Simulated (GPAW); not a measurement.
# Core-hole calculation of the F K edge in BaF2 (Frankdicksonite, Fm-3m)

How does the F K edge of BaF2 (Frankdicksonite, Fm-3m) move when the bonds are compressed or stretched?

Main program and level: GPAW 26.7.0; X-ray absorption from dipole matrix elements to empty bands, plane-wave PAW LDA.

### Step 1. The structure

The structure is cubic, space group Fm-3m (No. 225). Conventional cell: a = 6.200 Å, b = 6.200 Å, c = 6.200 Å, α = 90.00°, β = 90.00°, γ = 90.00°. Nearest to Ba lie 8 F at 2.68 Å. Nearest to F lie 4 Ba at 2.68 Å. Farther neighbours and most contacts between anions are not listed.

As a file:

```cif
data_structure
_symmetry_space_group_name_H-M 'P 1'
_symmetry_Int_Tables_number 1
_cell_length_a 4.3841
_cell_length_b 4.3841
_cell_length_c 4.3841
_cell_angle_alpha 60.000
_cell_angle_beta 60.000
_cell_angle_gamma 60.000
_cell_volume 59.58
loop_
_atom_site_label
_atom_site_type_symbol
_atom_site_fract_x
_atom_site_fract_y
_atom_site_fract_z
_atom_site_occupancy
Ba1 Ba 0.00000 0.00000 0.00000 1
F2 F 0.75000 0.75000 0.75000 1
F3 F 0.25000 0.25000 0.25000 1
```

### Step 2. Ground state of the crystal

A plain self-consistent run shows whether there is a gap, which decides the set-up of the core-hole run.

scf.py

```python
import numpy as np
from ase import Atoms
from ase.parallel import parprint, paropen
from gpaw import GPAW, PW, FermiDirac, Mixer, MixerDif, setup_paths
from gpaw.test import gen
setup_paths.insert(0, '.')
gen('F', name='nch1s', xcname='LDA', corehole=(1, 0, 0), write_xml=True)
from gpaw.mpi import world
world.barrier()

atoms = Atoms('BaF2',
    cell=[[0, 3.10005, 3.10005],
     [3.10005, 0, 3.10005],
     [3.10005, 3.10005, 0]],
    scaled_positions=[[0, 0, 0],
     [0.75, 0.75, 0.75],
     [0.25, 0.25, 0.25]],
    pbc=True)
atoms.calc = calc = GPAW(legacy_gpaw=True, mode=PW(500), xc='LDA', setups={1: 'nch1s'},
    kpts={'size': (7, 7, 7), 'gamma': True}, occupations=FermiDirac(0.05),
    charge=0, mixer=Mixer(0.1, 5, 50), maxiter=150,
    convergence={'density': 0.0001}, txt='scf.txt')
energy = atoms.get_potential_energy() + calc.get_reference_energy()
ef = calc.get_fermi_level()
out = dict(energy=energy, fermi=ef, forces=atoms.get_forces().tolist())
parprint(f'all-electron energy {energy:.4f} eV, Fermi level {ef:.4f} eV')
ev = np.array([[calc.get_eigenvalues(k, s) for k in range(len(calc.get_ibz_k_points()))] for s in range(calc.get_number_of_spins())])
out['homo'], out['lumo'], out['counts'] = ev[ev < ef].max(), ev[ev > ef].min(), sorted(set((ev < ef).sum((0, 2)).tolist()))
out['filled'] = (ev[:, 0] < ef).sum(1).tolist()
import json
with paropen('out.json', 'w') as f:
    json.dump(out, f)
```

Run with:

```console
$ OMP_NUM_THREADS=1 mpirun -n 2 gpaw python scf.py
```

Numbers of over 12 decimals in the logs are rounded to 6 here.

Log:

```text
Input parameters:
  convergence: {density: 0.0001}
  kpts: {gamma: True,
         size: (7, 7, 7)}
  maxiter: 150
  mixer: {backend: pulay,
          beta: 0.1,
          method: separate,
          nmaxold: 5,
          weight: 50}
  mode: {ecut: 500.0,
         name: pw}
  occupations: {fixmagmom: False,
                name: fermi-dirac,
                width: 0.05}
  setups: {1: nch1s}

Initialize ...

[... PAW data sets ...]

Reference energy: -226505.691134  # eV

Spin-paired calculation

[... convergence settings ...]
Symmetries present (total): 24
  [... symmetry matrices ...]

343 k-points: 7 x 7 x 7 Monkhorst-Pack grid
20 k-points in the irreducible part of the Brillouin zone
       k-points in crystal coordinates                weights
   0:     0.00000000    0.00000000    0.00000000          1/343
   1:     0.14285714    0.14285714    0.00000000          6/343
   2:     0.14285714    0.14285714    0.14285714          8/343
   3:     0.28571429    0.14285714    0.14285714         12/343
   4:     0.28571429    0.28571429    0.00000000          6/343
   5:     0.28571429    0.28571429    0.14285714         24/343
   6:     0.28571429    0.28571429    0.28571429          8/343
   7:     0.42857143   -0.28571429   -0.28571429         12/343
   8:     0.42857143    0.28571429   -0.42857143         48/343
   9:     0.42857143    0.28571429   -0.28571429         24/343
          ...
  19:     0.42857143    0.42857143    0.42857143          8/343

Wave functions: Plane wave expansion
  Cutoff energy: 500.000 eV
  Number of coefficients (min, max): 1459, 1532
  Pulay-stress correction: 0.000000 eV/Ang^3 (de/decut=0.000000)
  Using FFTW library
  Wavefunction extrapolation:
    Improved wavefunction reuse through dual PAW basis

Occupation numbers: Fermi-Dirac:
  width: 0.0500  # eV

Eigensolver
   Davidson(niter=2)

Densities:
  Coarse grid: 24*24*24 grid
  Fine grid: 48*48*48 grid
  Total Charge: 0.000000

Density mixing:
  Method: separate
  Backend: pulay
  Linear mixing parameter: 0.1
  old densities: 5
  Width of damping distribution: 1.1
  Damping of long wavelength oscillations: 50

[... Hamiltonian set-up ...]
Number of atoms: 3
Number of atomic orbitals: 13
Number of bands in calculation: 13
Number of valence electrons: 24
Bands to converge: occupied

... initialized

Initializing position-dependent things.

Density initialized from atomic densities
Creating initial wave functions:
  13 bands from LCAO basis set

                     F

            F

       Ba

Atomic positions and initial magnetic moments

Positions:
   0 Ba     0.000000    0.000000    0.000000    ( 0.0000,  0.0000,  0.0000)
   1 F      4.650075    4.650075    4.650075    ( 0.0000,  0.0000,  0.0000)
   2 F      1.550025    1.550025    1.550025    ( 0.0000,  0.0000,  0.0000)

Unit cell:
           periodic     x           y           z      points  spacing
  1. axis:    yes    0.000000    3.100050    3.100050    24     0.1492
  2. axis:    yes    3.100050    0.000000    3.100050    24     0.1492
  3. axis:    yes    3.100050    3.100050    0.000000    24     0.1492

  Lengths:   4.384133   4.384133   4.384133
  Angles:   60.000000  60.000000  60.000000

Effective grid spacing dv^(1/3) = 0.1627

iter:   1   -19.186172
iter:   2   -18.749489   -0.84  -1.14
iter:   3   -18.333563   -0.49  -1.24
iter:   4   -18.388800   -0.97  -1.43
iter:   5   -18.311229   -1.24  -1.73
iter:   6   -18.309676   -3.53  -2.49
iter:   7   -18.313988c  -2.46  -2.69
iter:   8   -18.310292c  -2.33  -2.40
iter:   9   -18.310448c  -3.56  -2.75
iter:  10   -18.310335c  -4.81  -2.68
iter:  11   -18.309589c  -4.35  -2.68
iter:  12   -18.309452c  -4.96  -2.82
iter:  13   -18.309209c  -4.61  -2.87
iter:  14   -18.308719c  -3.48  -2.95
iter:  15   -18.308738c  -5.02  -3.93
iter:  16   -18.308737c  -5.30  -3.93
iter:  17   -18.308781c  -4.46  -4.25c
iter:  18   -18.308742c  -4.60  -3.52
iter:  19   -18.308742c  -6.04  -4.08c
iter:  20   -18.308738c  -6.13  -4.02c
iter:  21   -18.308738c  -6.39  -4.64c
iter:  22   -18.308738c  -7.60c -4.95c

Converged after 22 iterations.

Dipole moment: (0.000000, 0.000000, 0.000000) |e|*Ang

Energy contributions relative to reference atoms: (reference = -226505.691134)

Kinetic:        +15.131146
Potential:      -14.949195
External:        +0.000000
XC:             -18.888683
Entropy (-ST):   -0.000000
Local:           +0.397995
SIC:             +0.000000
--------------------------
Free energy:    -18.308738
Extrapolated:   -18.308738

Showing only first 2 kpts
 Kpt  Band  Eigenvalues  Occupancy
  0    10      1.33228    2.00000
  0    11      1.33228    2.00000
  0    12      7.82297    0.00000

  1    10      1.35982    2.00000
  1    11      1.35983    2.00000
  1    12      8.42844    0.00000

Fermi level: 3.48156

Gap: 6.424 eV
Transition (v -> c):
  (s=0, k=11, n=11, [0.43, 0.29, 0.14]) -> (s=0, k=0, n=12, [0.00, 0.00, 0.00])
Direct/indirect transitions are different
Direct gap: 6.491 eV
Transition at: (s=0, k=0, n=11, [0.00, 0.00, 0.00])

Forces in eV/Ang:
  0 Ba    0.00000    0.00000    0.00000
  1 F    -0.00000   -0.00000   -0.00000
  2 F     0.00000    0.00000   -0.00000
Scalar-relativistic atomic LDA calculation for F (Fluorine, Z=9)
Core hole in 1s state (1s occupation: 2.0)
300 radial gridpoints.
|------------------------------------------------|
|------------------------------------------------|
[... the atom generator's iteration count ...]

Energy contributions:
-------------------------
Kinetic:      +98.924702
XC:            -9.628727
Potential:   -188.480882
-------------------------
Total:        -99.184907

state      eigenvalue         ekin         rmax
-----------------------------------------------
1s^2.0 :   -24.213779    36.855229        0.115
2s^2.0 :    -1.089490     4.159703        0.767
2p^5.0 :    -0.415007     3.378968        0.703
-----------------------------------------------
(units: Bohr and Hartree)

Generating PAW setup
Kinetic energy of the core from tauc = 73.784289
Cutoffs:
rc(s)=1.200
rc(p)=1.200
rc(d)=1.200
rc(vbar)=1.080
rc(comp)=1.200
rc(nct)=1.200

Kinetic energy of the core states: 73.710458
Charge: 0.0
Core electrons: 2.0
Valence electrons: 7.0
Pseudo-core charge: 0.000387
Shape function alpha=6.944
Pseudo-electron charge 6.013308
state    eigenvalue         norm
--------------------------------
2s(2) :    -1.089490     1.062936
*s    :    -0.089490
2p(5) :    -0.415007     0.777410
*p    :     0.584993
*d    :     0.000000
--------------------------------

Diagonalizing with gridspacing h=0.050

state   all-electron     PAW
-------------------------------
2s:      -1.089490    -1.091166
2p:      -0.415007    -0.417133
*d:                    0.051257
*f:                    0.077758
-------------------------------
all-electron energy -226523.9999 eV, Fermi level 3.4816 eV
```

Run time: 9.8 s. Hardware: 2 MPI ranks of Arm Neoverse V1, shared host; peak memory 0.18 GiB; 19 s of CPU time.

The mesh shows a gap of 6.42 eV, so the hole is first treated in a charged cell, without the excited electron.

### Step 3. Supercell without a hole, the energy reference

The photon energy needs a difference of total energies, so the cell and mesh of the coming hole run are first run without a hole.

Changes to scf.py since step 2:

```diff
@@ -10,12 +10,21 @@
 
-atoms = Atoms('BaF2',
-    cell=[[0, 3.10005, 3.10005],
-     [3.10005, 0, 3.10005],
-     [3.10005, 3.10005, 0]],
+atoms = Atoms('Ba4F8',
+    cell=[[0, -6.2001, 0],
+     [-6.2001, 0, 0],
+     [0, 0, -6.2001]],
     scaled_positions=[[0, 0, 0],
+     [0.5, 0, 0.5],
+     [0, 0.5, 0.5],
+     [0.5, 0.5, 0],
+     [0.25, 0.25, 0.25],
+     [0.75, 0.25, 0.75],
+     [0.25, 0.75, 0.75],
+     [0.75, 0.75, 0.25],
      [0.75, 0.75, 0.75],
-     [0.25, 0.25, 0.25]],
+     [0.25, 0.75, 0.25],
+     [0.75, 0.25, 0.25],
+     [0.25, 0.25, 0.75]],
     pbc=True)
-atoms.calc = calc = GPAW(legacy_gpaw=True, mode=PW(500), xc='LDA', setups={1: 'nch1s'},
-    kpts={'size': (7, 7, 7), 'gamma': True}, occupations=FermiDirac(0.05),
+atoms.calc = calc = GPAW(legacy_gpaw=True, mode=PW(500), xc='LDA', setups={4: 'nch1s'},
+    kpts={'size': (3, 3, 3), 'gamma': True}, occupations=FermiDirac(0.02),
     charge=0, mixer=Mixer(0.1, 5, 50), maxiter=150,
```

Log:

```text
Input parameters:
  convergence: {density: 0.0001}
  kpts: {gamma: True,
         size: (3, 3, 3)}
  maxiter: 150
  mixer: {backend: pulay,
          beta: 0.1,
          method: separate,
          nmaxold: 5,
          weight: 50}
  mode: {ecut: 500.0,
         name: pw}
  occupations: {fixmagmom: False,
                name: fermi-dirac,
                width: 0.02}
  setups: {4: nch1s}

Initialize ...

[...]
2s(2) :    -1.089490     1.062936
*s    :    -0.089490
2p(5) :    -0.415007     0.777410
*p    :     0.584993
*d    :     0.000000
--------------------------------

Diagonalizing with gridspacing h=0.050

state   all-electron     PAW
-------------------------------
2s:      -1.089490    -1.091166
2p:      -0.415007    -0.417133
*d:                    0.051257
*f:                    0.077758
-------------------------------
all-electron energy -906096.0030 eV, Fermi level 3.4770 eV
[key lines of the parts left out:]
Converged after 23 iterations.
Dipole moment: (-0.000000, -0.000000, -0.000000) |e|*Ang
Free energy:    -73.238435
Fermi level: 3.47704
```

The job ended after 29 s (2 MPI ranks; peak memory 0.27 GiB; 59 s of CPU time).

Reference energy: -906096.003 eV with the cores included.

(Continued in part 2 of 3.)

[Banner, clock and machine lines of the logs are left out without a mark of their own.]

[Logs are printed without paths, hosts, clocks, repeated set-up lines and the standing remarks that a program may print on its own settings, such as how far it seeks lower states.]

[Hosts, paths, dates, database ids (printed as entryN), source tags and the programs' standing remarks are cut or masked in the printed files.]

[Lists of maxima count a maximum above −3 eV only where it reaches 4 % of the highest in the window and stands out from its surroundings by 2 % of it (1.5 % where it reaches 55 %); shoulders and weaker maxima are passed over, and of the rest the first, up to two pre-edge ones and the few strongest are named.]
